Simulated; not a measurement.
## Collinear magnetic orders of EuIr2

Aim: find out whether EuIr2 carries moments, and which collinear order costs least.

Program: an electronic-structure code. Level of theory: LDA with U = 6 eV on Eu f; plane-wave spin-polarised DFT, collinear, default PAW files, self-consistent single point. Results are calculated unless marked as measured.

### 1. The starting structure

Symmetry: Fd-3m, No. 227, cubic system. The conventional cell has a = 7.634 Å, b = 7.634 Å, c = 7.634 Å, α = 90.00°, β = 90.00°, γ = 90.00°. Nearest to Eu lie 12 Ir at 3.16 Å and 4 Eu at 3.31 Å. Nearest to Ir lie 6 Ir at 2.70 Å and 6 Eu at 3.16 Å. Farther neighbours are not listed.

### 2. Start 1: ferro ++

The first start has every moment pointing the same way.

The input, input.yaml:

```yaml
crystal:
  lattice:
    - [0.0, 3.81706779, 3.81706779]
    - [3.81706779, 0.0, 3.81706779]
    - [3.81706779, 3.81706779, 0.0]
  atoms:
    - { symbol: Eu, position: [0.75, 0.75, 0.75], spin: 7.0 }
    - { symbol: Eu, position: [0.5, 0.5, 0.5], spin: 7.0 }
    - { symbol: Ir, position: [0.125, 0.625, 0.125] }
    - { symbol: Ir, position: [0.125, 0.125, 0.625] }
    - { symbol: Ir, position: [0.625, 0.125, 0.125] }
    - { symbol: Ir, position: [0.125, 0.125, 0.125] }
magnetization:
  spin_polarized: true
kpoints:
  mp_grid: { grid: [8, 8, 8] }
hamiltonian:
  xc: lda
  hubbard:
    sites: [{ species: Eu, l: f, u_eff: 6.0 }]
    projectors: ortho-atomic
scf:
  occupations: { method: fermi_dirac, width: 0.1 }
  lower_state_search: "off"
checkpoint:
  write: ground.run
  compress: false
  write_wavefunctions: false
  write_every: 100000
```

Started as:

```bash
dft run input.yaml --threads 4 --pin off --max-ram 8192MiB --backend cpu --events-out ev --progress --plain --runs-dir out
```

Numbers of over 12 decimals in the logs are rounded to 6 here.

What it wrote:

```text
Engine: dft, aarch64-unknown-linux-gnu
Pseudopotentials: kind: paw
Pseudopotential: Eu, paw, valence charge 17, recommended cutoff 420 eV (normal), Eu.paw
Pseudopotential: Ir, paw, valence charge 17, recommended cutoff 420 eV (normal), Ir.paw
Functional definition: SPW92
  exchange = slater_x
  correlation = pw_c
Crystal: 6 atoms, lattice volume = 111.229 Å³
Basis set: ecut = 420 eV, 2109 PW (Γ)
Bands: 70, of which v1, the nominal top of the filled ones, is band 51 counted from 1 (50 counted from 0)
Symmetry: 48 space group operations
Space group: Fd-3m (ITA 227), of the structure as read, at distance tolerance 4.8e-5 Å
Magnetic group: BNS 227.128 (UNI 1630), of the structure as read, at distance tolerance 4.8e-5 Å
k-points: 29 of 512
Non-local potential: Eu, projectors of the file, l = 0: 3, l = 1: 2, l = 2: 2, l = 3: 3
Non-local potential: Ir, projectors of the file, l = 0: 3, l = 1: 2, l = 2: 2, l = 3: 1
PAW form: soft (Blöchl's): semilocal exchange-correlation on the pseudo side does not see the compensation charge
PAW frozen core: Eu, regenerated for the run's functional, and the local potential with it (the file was generated under x = pbe(κ = 0.804, μ = 0.219515), c = pbe(β = 0.066725))
PAW frozen core: Ir, regenerated for the run's functional, and the local potential with it (the file was generated under x = pbe(κ = 0.804, μ = 0.219515), c = pbe(β = 0.066725))
PAW one-centre angular grid: Eu, 590 points (default); XC on 64 Gauss nodes
PAW one-centre angular grid: Ir, 590 points (default); XC on 64 Gauss nodes
Initial density: superposition of atomic densities (chi_scale 0.1, normalization cell)
Starting moments: Σ|m| = 14 μB on 2 of 6 sites
Initial wavefunctions: pseudopotential atomic-orbital guess
Functional: x = slater, c = lda
SCF iter   1: F=—  HF=-63783.608569 eV  |F-HF|=—  |Δ(HF+E_count)|=         —  Δρ=2.72e-1 (↑2.72e-1 ↓2.08e-1)  dr2=8.25e0  dr2_m=5.81e1  M=14.389 μB ∫|m|=15.049 μB  β_m=1.00  ethr=3.10e-3  ⟨swp⟩=5.8  Hψ=13039  notcnv=0  defer=22
preconditioner: auto → Kerker (q_TF=auto, 2.689 Å⁻¹)  [metal: Δε(μ)=0.005 eV  Ē_g=9.838 eV  σ=0.100 eV  W_gap=0.01  n_scr=26 (ndim 8)  ℏωp=28.6 eV  f_vac=0.000  D(μ)=5.88/eV (n_scr^D=58)]
spin=Collinear: Kerker preconditioning applied to the charge; magnetization (m = ρ↑ − ρ↓) channel mixes plain (no charge-response kernel on spin).
SCF iter   2: F=—  HF=-63770.030413 eV  |F-HF|=—  |Δ(HF+E_count)|=    1.36e1  Δρ=4.53e-2 (↑4.53e-2 ↓2.10e-2)  dr2=1.54e0  dr2_m=8.68e-1  M=13.819 μB ∫|m|=14.870 μB  β_m=1.00  ethr=3.10e-3  ⟨swp⟩=3.3  Hψ=8912  notcnv=0  defer=366
SCF iter   3: F=—  HF=-63775.181915 eV  |F-HF|=—  |Δ(HF+E_count)|=    5.15e0  Δρ=8.59e-3 (↑8.59e-3 ↓6.78e-3)  dr2=9.26e-2  dr2_m=1.19e-2  M=13.476 μB ∫|m|=14.787 μB  β_m=1.00  ethr=1.51e-3  ⟨swp⟩=3.7  Hψ=8707  notcnv=0  defer=385
SCF iter   4: F=—  HF=-63781.283655 eV  |F-HF|=—  |Δ(HF+E_count)|=    6.10e0  Δρ=6.30e-3 (↑6.30e-3 ↓5.57e-3)  dr2=1.18e-1  dr2_m=4.08e-3  M=13.460 μB ∫|m|=14.842 μB  β_m=1.00  ethr=9.07e-5  ⟨swp⟩=2.6  Hψ=7590  notcnv=0  defer=382
SCF iter   5: F=—  HF=-63784.610838 eV  |F-HF|=—  |Δ(HF+E_count)|=    3.33e0  Δρ=2.17e-2 (↑2.17e-2 ↓5.61e-3)  dr2=5.83e-1  dr2_m=1.45e-1  M=13.063 μB ∫|m|=14.658 μB  β_m=0.30  ethr=9.07e-5  ⟨swp⟩=3.6  Hψ=7522  notcnv=0  defer=387
SCF iter   6: F=—  HF=-63785.652764 eV  |F-HF|=—  |Δ(HF+E_count)|=    1.04e0  Δρ=7.59e-3 (↑7.59e-3 ↓3.38e-3)  dr2=1.20e-1  dr2_m=7.68e-3  M=13.409 μB ∫|m|=14.852 μB  β_m=1.00  ethr=9.07e-5  ⟨swp⟩=3.0  Hψ=6793  notcnv=0  defer=388
SCF iter   7: F=—  HF=-63786.129402 eV  |F-HF|=—  |Δ(HF+E_count)|=   4.77e-1  Δρ=7.86e-3 (↑7.86e-3 ↓1.62e-3)  dr2=6.23e-2  dr2_m=1.88e-2  M=13.209 μB ∫|m|=14.768 μB  β_m=0.30  ethr=9.07e-5  ⟨swp⟩=3.1  Hψ=6094  notcnv=0  defer=382
SCF iter   8: F=—  HF=-63786.329410 eV  |F-HF|=—  |Δ(HF+E_count)|=   2.00e-1  Δρ=3.27e-3 (↑3.27e-3 ↓1.03e-3)  dr2=1.13e-2  dr2_m=3.61e-3  M=13.250 μB ∫|m|=14.797 μB  β_m=1.00  ethr=6.11e-5  ⟨swp⟩=2.0  Hψ=5534  notcnv=0  defer=382
SCF iter   9: F=—  HF=-63786.447469 eV  |F-HF|=—  |Δ(HF+E_count)|=   1.18e-1  Δρ=9.86e-4 (↑6.57e-4 ↓9.86e-4)  dr2=2.72e-3  dr2_m=1.09e-4  M=13.255 μB ∫|m|=14.823 μB  β_m=1.00  ethr=1.11e-5  ⟨swp⟩=2.0  Hψ=5203  notcnv=0  defer=382
SCF iter  10: F=—  HF=-63786.491334 eV  |F-HF|=—  |Δ(HF+E_count)|=   4.39e-2  Δρ=6.87e-4 (↑6.87e-4 ↓4.05e-4)  dr2=8.79e-5  dr2_m=2.97e-4  M=13.271 μB ∫|m|=14.839 μB  β_m=1.00  ethr=2.67e-6  ⟨swp⟩=2.0  Hψ=5571  notcnv=0  defer=382
SCF iter  11: F=—  HF=-63786.513226 eV  |F-HF|=—  |Δ(HF+E_count)|=   2.19e-2  Δρ=1.48e-4 (↑1.47e-4 ↓1.48e-4)  dr2=5.19e-5  dr2_m=8.11e-6  M=13.269 μB ∫|m|=14.838 μB  β_m=1.00  ethr=8.62e-8  ⟨swp⟩=2.4  Hψ=6649  notcnv=0  defer=382
SCF iter  12: F=—  HF=-63786.526150 eV  |F-HF|=—  |Δ(HF+E_count)|=   1.29e-2  Δρ=1.96e-4 (↑1.96e-4 ↓1.14e-4)  dr2=9.19e-6  dr2_m=2.40e-5  M=13.265 μB ∫|m|=14.837 μB  β_m=0.30  ethr=5.08e-8  ⟨swp⟩=2.6  Hψ=6246  notcnv=0  defer=383
Mixer restart at iter 12: flushing history
spin-set hold released at iteration 12 (site moments contracting): the magnetisation degrees of freedom join the quasi-Newton model from the next iteration; the mixer history was flushed
SCF iter  13: F=—  HF=-63786.532332 eV  |F-HF|=—  |Δ(HF+E_count)|=   6.18e-3  Δρ=1.97e-4 (↑1.97e-4 ↓1.62e-4)  dr2=1.16e-4  dr2_m=7.61e-6  M=13.270 μB ∫|m|=14.839 μB  β_m=0.65  ethr=9.01e-9  ⟨swp⟩=3.0  Hψ=7171  notcnv=0  defer=383
SCF iter  14: F=—  HF=-63786.539681 eV  |F-HF|=—  |Δ(HF+E_count)|=   7.35e-3  Δρ=2.39e-3 (↑2.39e-3 ↓4.01e-4)  dr2=6.47e-3  dr2_m=1.59e-3  M=13.241 μB ∫|m|=14.823 μB  β_m=0.44  ethr=9.01e-9  ⟨swp⟩=3.9  Hψ=9921  notcnv=0  defer=383
SCF iter  15: F=—  HF=-63786.538597 eV  |F-HF|=—  |Δ(HF+E_count)|=   1.08e-3  Δρ=2.10e-4 (↑2.10e-4 ↓1.19e-4)  dr2=1.00e-5  dr2_m=2.70e-5  M=13.266 μB ∫|m|=14.836 μB  β_m=0.72  ethr=9.01e-9  ⟨swp⟩=3.4  Hψ=9312  notcnv=0  defer=383
SCF iter  16: F=—  HF=-63786.538604 eV  |F-HF|=—  |Δ(HF+E_count)|=   6.92e-6  Δρ=1.32e-4 (↑1.32e-4 ↓4.03e-5)  dr2=9.82e-6  dr2_m=7.13e-6  M=13.266 μB ∫|m|=14.836 μB  β_m=0.86  ethr=9.01e-9  ⟨swp⟩=2.0  Hψ=5149  notcnv=0  defer=383
SCF iter  17: F=—  HF=-63786.538604 eV  |F-HF|=—  |Δ(HF+E_count)|=   1.25e-7  Δρ=2.07e-5 (↑2.07e-5 ↓7.31e-6)  dr2=8.56e-7  dr2_m=7.60e-8  M=13.266 μB ∫|m|=14.837 μB  β_m=0.89  ethr=9.01e-9  ⟨swp⟩=2.0  Hψ=4373  notcnv=0  defer=383
SCF iter  18: F=-63786.538603 eV  HF=-63786.538603 eV  |F-HF|=2.71e-9  |Δ(HF+E_count)|=   1.06e-7  Δρ=1.65e-6 (↑1.65e-6 ↓7.79e-7)  dr2=3.33e-9  dr2_m=8.95e-10  M=13.266 μB ∫|m|=14.837 μB  ethr=9.80e-11  ⟨swp⟩=10.9  Hψ=17548  notcnv=0
SCF 1 converged in 18 iterations: F = -63786.538603 eV  dr2 = 3.33e-9
  greatest PAW one-centre occupation: 1.001 electrons in one spin orbital (limit 2), on the Eu atom at site 1 (counted from 0), in its partial waves of l = 0
SCF converged after 18 iterations
Magnetization: 13.2662 μB (57.6331 up, 44.3669 down)
Absolute magnetization: 14.8373 μB (∫|ρ↑−ρ↓|, with the PAW one-centre terms)
Spin contamination: 0.7465 ħ² per cell (⟨S²⟩ above its minimum at these occupations)
Per-site moments (μB) at R_I (Å): [(6.844082, 1.305540), (6.844082, 1.305540), (-0.190821, 1.113368), (-0.190821, 1.113368), (-0.190821, 1.113368), (-0.190821, 1.113368)]
Free energy (F): -63786.538603 eV
Harris-Foulkes:  -63786.538603 eV  (|F-HF|=2.71e-9)
Internal energy: -63786.311964 eV  (E = F + TS)
E sigma→0 (E₀):  -63786.425284 eV
Entropy (-TS):   -0.226639 eV (-37.773 meV/atom)
Fermi energy:    18.967339 eV
--- Per-component energies (eV) ---
  E_band       = -449.061369
  E_kinetic    = 3203.319017
  E_local      = -8500.086108  (includes V_loc(G=0)·N_el)
  E_nonlocal   = 1283.451686
  E_hartree    = 3309.785143
  E_xc         = -1419.149303
  E_vxc        = -1607.257270  (∫ρ·V_xc dr)
  E_hubbard    = 0.969533  (on-site DFT+U / exact-exchange correction)
  E_vhub       = -39.318193  (the Hubbard potential's part of the band-sum identity)
  E_paw        = -48191.786458  (= ΣΔE_a)
  E_vpaw       = -1408.746695  (= ΣTr[D̂ρ^β])
  E_aug_tail   = 0.000155  (compensation charges beyond the density's cutoff)
  E_ewald      = -13476.731814
  E_core_change = 3.916186  (= ΣΔE_core)
  E_smearing   = -0.226639  (= −TS)
  E_closure    = 0.000000  (closes the sum)
  Σ components = -63786.538603   (vs F -63786.538603, Δ=0.00e0)
Occupation matrices written to <dir>
```

Elapsed: 11 s, on 4 threads of Arm Neoverse V2, shared host; peak memory 0.76 GiB; 41 s of CPU time.

Site moment by atom:

| atom | site moment (μB) |
| --- | --- |
| Eu1 | 6.84 |
| Eu2 | 6.84 |
| Ir3 | -0.19 |
| Ir4 | -0.19 |
| Ir5 | -0.19 |
| Ir6 | -0.19 |

The run ends ferromagnetic, with moments up to 6.84 μB.

### 3. Order 2, typed as antiferro +−

Opposed moments come next; the k mesh has the same density, so that energies compare.

Changes to input.yaml since step 2:

```diff
@@ -7,3 +7,3 @@
     - { symbol: Eu, position: [0.75, 0.75, 0.75], spin: 7.0 }
-    - { symbol: Eu, position: [0.5, 0.5, 0.5], spin: 7.0 }
+    - { symbol: Eu, position: [0.5, 0.5, 0.5], spin: -7.0 }
     - { symbol: Ir, position: [0.125, 0.625, 0.125] }
@@ -29 +29,6 @@
   write_every: 100000
+output:
+  write_density: true
+  write_potential: true
+  elf: true
+  volumetric_format: npy
```

What it wrote:

```text
[...]
Crystal: 6 atoms, lattice volume = 111.229 Å³
Basis set: ecut = 420 eV, 2109 PW (Γ)
Bands: 70, of which v1, the nominal top of the filled ones, is band 51 counted from 1 (50 counted from 0)
Symmetry: 24 space group operations
[...]
k-points: 29 of 512 (time reversal used)
[...]
Starting moments: Σ|m| = 14 μB on 2 of 6 sites
Starting magnetic order: antiferromagnet; an inversion exchanges its spin sublattices: spin-degenerate at every k-point
[...]
SCF iter   1: F=—  HF=-63783.896207 eV  |F-HF|=—  |Δ(HF+E_count)|=         —  Δρ=2.43e-1 (↑2.43e-1 ↓2.43e-1)  dr2=8.28e0  dr2_m=5.84e1  M=-0.000 μB ∫|m|=14.496 μB  β_m=1.00  ethr=3.10e-3  ⟨swp⟩=4.8  Hψ=12448  notcnv=0  defer=110
[...]
SCF iter  18: F=-63786.476397 eV  HF=-63786.476397 eV  |F-HF|=1.46e-11  |Δ(HF+E_count)|=   9.18e-8  Δρ=1.08e-6 (↑1.08e-6 ↓8.32e-7)  dr2=2.44e-9  dr2_m=3.57e-10  M=0.000 μB ∫|m|=13.937 μB  ethr=9.80e-11  ⟨swp⟩=12.7  Hψ=19874  notcnv=0
SCF 1 converged in 18 iterations: F = -63786.476397 eV  dr2 = 2.44e-9
[...]
SCF converged after 18 iterations
Magnetization: 0.0000 μB (51.0000 up, 51.0000 down)
Absolute magnetization: 13.9398 μB (∫|ρ↑−ρ↓|, with the PAW one-centre terms)
[...]
Per-site moments (μB) at R_I (Å): [(6.812481, 1.305540), (-6.812478, 1.305540), (2.7766639011031276e-7, 1.113368), (2.776663898557599e-7, 1.113368), (2.7766638993544127e-7, 1.113368), (2.7766638960095717e-7, 1.113368)]
Free energy (F): -63786.476397 eV
[...]
Internal energy: -63786.240751 eV  (E = F + TS)
E sigma→0 (E₀):  -63786.358574 eV
Entropy (-TS):   -0.235646 eV (-39.274 meV/atom)
Fermi energy:    18.954110 eV
[...]
--- Band table (eV; the first three rows and the last of 58) ---
  k-point 0 ↑: bands = [... 47 lower, 18.7139, 18.7139, 19.3386, 19.3386, 20.2469, 20.2469, 20.2469, 20.3337, ... 15 higher]
  k-point 1 ↑: bands = [... 47 lower, 18.6956, 18.7234, 19.4958, 19.4958, 19.6043, 20.2006, 20.2006, 20.2080, ... 15 higher]
  k-point 2 ↑: bands = [... 47 lower, 18.7261, 18.7261, 18.7443, 19.1229, 19.1229, 20.2997, 20.8185, 20.8185, ... 15 higher]
  k-point 28 ↓: bands = [... 47 lower, 18.1410, 18.1839, 18.3363, 18.4873, 19.2101, 19.2747, 20.5142, 20.5305, ... 15 higher]
Occupation matrices written to <dir>
```

Run time: 20 s. Hardware: 4 threads; peak memory 0.73 GiB.

Site moment by atom:

| atom | site moment (μB) |
| --- | --- |
| Eu1 | 6.81 |
| Eu2 | -6.81 |
| Ir3 | 0.00 |
| Ir4 | 0.00 |
| Ir5 | 0.00 |
| Ir6 | 0.00 |

The run ends antiferromagnetic, with moments up to 6.81 μB, 10.4 meV an atom above the first run in free energy.

Spin density in the ac plane of a cell with a along [110], b along [-110] and c along [001] of the cube at fractional y = 0.000, with atoms of Eu and Ir within 0.2 Å of it.

Ten even steps from '0' (-14 e/Å³) to '9' (15 e/Å³), each cell a mean:
```
134444444444442134444444444442
444444444444444444444444444444
444444444444444444444444444444
444444444444444444444444444444
444444444444444444444444444444
444444444444444444444444444444
444444444444444444444444444444
444444444444444444444444444444
444444444444444444444444444444
444444444444444444444444444444
444444444444444444444444444444
444444444444444444444444444444
444444444444444444444444444444
444444455444444444444455444444
444444576544444444444576544444
444445698544444444445698544444
444444576544444444444576544444
444444455444444444444455444444
444444444444444444444444444444
344444444444443344444444444443
034444444444441034444444444441
```
Columns run along a (10.8 Å), rows up along c (7.6 Å), edges of the conventional cell, whose origin can differ from the input's. Atoms in or near the plane, at fractional coordinates: Eu at (0.25, 0.25), Eu at (0.75, 0.25), Eu at (0.00, 0.00), Eu at (0.50, 0.00), Ir at (0.38, 0.62), Ir at (0.88, 0.62), Ir at (0.12, 0.62), Ir at (0.62, 0.62).

Valence density in the ac plane of a cell with a along [110], b along [-110] and c along [001] of the cube at fractional y = 0.000, with atoms of Eu and Ir within 0.2 Å of it. It is the smooth field of the valence electrons, not physical close to the nuclei.

Ten even steps from '_' (0 e/Å³) to '@' (14 e/Å³), each cell a mean:
```
##--..____________________::**##--..____________________::**
::..________________________::::..________________________::
____________________________________________________________
____________________________________________________________
____________________________________________________________
______....__________......__________....__________......____
____::====::______..--++--..______::====::______..--++--..__
____--****--______::++**++::______--****--______::++**++::__
____--++++--______..==++==..______--++++--______..==++==..__
____..::::..________..::..________..::::..________..::..____
____________________________________________________________
____________________________________________________________
____________________________________________________________
____________......________________________......____________
____________--**==..______________________--**==..__________
__________..++@@##::____________________..++@@##::__________
____________--**++..______________________--**++..__________
____________......________________________......____________
..__________________________....__________________________..
==::______________________..--==::______________________..--
@@==..____________________::##@@==..____________________::##
```
Columns run along a (10.8 Å), rows up along c (7.6 Å), edges of the conventional cell, whose origin can differ from the input's. Atoms in or near the plane, at fractional coordinates: Eu at (0.25, 0.25), Eu at (0.75, 0.25), Eu at (0.00, 0.00), Eu at (0.50, 0.00), Ir at (0.38, 0.62), Ir at (0.88, 0.62), Ir at (0.12, 0.62), Ir at (0.62, 0.62).

ELF in the ac plane of a cell with a along [110], b along [-110] and c along [001] of the cube at fractional y = 0.000, with atoms of Eu and Ir within 0.2 Å of it. It is the smooth field of the valence electrons, not physical close to the nuclei.

Values, 11 rows by 16 columns, each cell a mean:
```
0.61 0.43 0.19 0.33 0.34 0.24 0.30 0.64 0.61 0.43 0.19 0.33 0.34 0.24 0.30 0.64
0.34 0.17 0.28 0.34 0.34 0.31 0.18 0.30 0.34 0.17 0.28 0.34 0.34 0.31 0.18 0.30
0.26 0.36 0.34 0.31 0.31 0.32 0.37 0.28 0.26 0.36 0.34 0.31 0.31 0.32 0.37 0.28
0.33 0.58 0.59 0.36 0.31 0.58 0.59 0.37 0.33 0.58 0.59 0.36 0.31 0.58 0.59 0.37
0.32 0.58 0.59 0.37 0.33 0.57 0.60 0.36 0.32 0.58 0.59 0.37 0.33 0.57 0.60 0.36
0.31 0.32 0.37 0.29 0.27 0.36 0.33 0.30 0.31 0.32 0.37 0.29 0.27 0.36 0.33 0.30
0.34 0.31 0.18 0.28 0.33 0.18 0.28 0.33 0.34 0.31 0.18 0.28 0.33 0.18 0.28 0.33
0.34 0.24 0.28 0.66 0.60 0.43 0.19 0.33 0.34 0.24 0.28 0.66 0.60 0.43 0.19 0.33
0.20 0.13 0.37 0.62 0.52 0.53 0.11 0.19 0.20 0.13 0.37 0.62 0.52 0.53 0.11 0.19
0.50 0.20 0.13 0.45 0.50 0.19 0.12 0.45 0.50 0.20 0.13 0.45 0.50 0.19 0.12 0.45
0.51 0.53 0.11 0.19 0.19 0.13 0.37 0.63 0.51 0.53 0.11 0.19 0.19 0.13 0.37 0.63
```
Columns run along a (10.8 Å), rows up along c (7.6 Å), edges of the conventional cell, whose origin can differ from the input's. Atoms in or near the plane, at fractional coordinates: Eu at (0.25, 0.25), Eu at (0.75, 0.25), Eu at (0.00, 0.00), Eu at (0.50, 0.00), Ir at (0.38, 0.62), Ir at (0.88, 0.62), Ir at (0.12, 0.62), Ir at (0.62, 0.62).

### 4. Order 3, typed as antiferro q=(0,1/2,1/2) +−+−

Wavevectors q are in fractions of the reciprocal vectors of the first cell as typed.

This order needs a doubled cell of 12 atoms.

input.yaml, the sections that differ from step 3:

```yaml
crystal:
  lattice:
    - [0.0, 3.81706779, 3.81706779]
    - [7.63413558, 0.0, 7.63413558]
    - [7.63413558, 3.81706779, 3.81706779]
  atoms:
    - { symbol: Eu, position: [0.75, 0.0, 0.75], spin: 7.0 }
    - { symbol: Eu, position: [0.75, 0.5, 0.75], spin: -7.0 }
    - { symbol: Eu, position: [0.5, 0.0, 0.5], spin: 7.0 }
    - { symbol: Eu, position: [0.5, 0.5, 0.5], spin: -7.0 }
    - { symbol: Ir, position: [0.125, 0.25, 0.125] }
    - { symbol: Ir, position: [0.125, 0.75, 0.125] }
    - { symbol: Ir, position: [0.125, 0.75, 0.625] }
    - { symbol: Ir, position: [0.125, 0.25, 0.625] }
    - { symbol: Ir, position: [0.625, 0.0, 0.125] }
    - { symbol: Ir, position: [0.625, 0.5, 0.125] }
    - { symbol: Ir, position: [0.125, 0.0, 0.125] }
    - { symbol: Ir, position: [0.125, 0.5, 0.125] }
kpoints:
  mp_grid: { grid: [8, 4, 8] }
# magnetization, hamiltonian, scf, checkpoint: as in step 3
# output: removed
```

What it wrote:

```text
[...]
Free energy (F): -127572.987601 eV
[...]
Internal energy: -127572.528204 eV  (E = F + TS)
E sigma→0 (E₀):  -127572.757903 eV
Entropy (-TS):   -0.459396 eV (-38.283 meV/atom)
Fermi energy:    18.955855 eV
[...]
Occupation matrices written to <dir>
[key lines of the parts left out:]
SCF converged after 18 iterations
Magnetization: 0.0000 μB (102.0000 up, 102.0000 down)
```

The job ended after 55 s (4 threads; peak memory 3.1 GiB; 3.6 min of CPU time).

Site moment by atom:

| atom | site moment (μB) |
| --- | --- |
| Eu1 | 6.82 |
| Eu2 | -6.82 |
| Eu3 | 6.82 |
| Eu4 | -6.82 |
| Ir5 | 0.00 |
| Ir6 | 0.00 |
| Ir7 | 0.00 |
| Ir8 | 0.00 |
| Ir9 | 0.03 |
| Ir10 | -0.03 |
| Ir11 | 0.03 |
| Ir12 | -0.03 |

The run ends antiferromagnetic, with moments up to 6.82 μB, 7.47 meV an atom above the first run in free energy.

[end of part 1 of 2]

[Logs and program files are shortened in this print: banners, set-up blocks, solver, clock and traceback lines can be left out without a mark of their own.]

[Logs are printed without paths, hosts, clocks, repeated set-up lines and the standing remarks that a program may print on its own settings, such as how far it seeks lower states.]

[Hosts, paths, dates, database ids (printed as entryN), source tags and the programs' standing remarks are cut or masked in the printed files.]

[Where a cell is said to come from a database of computed structures, the database is the Materials Project.]
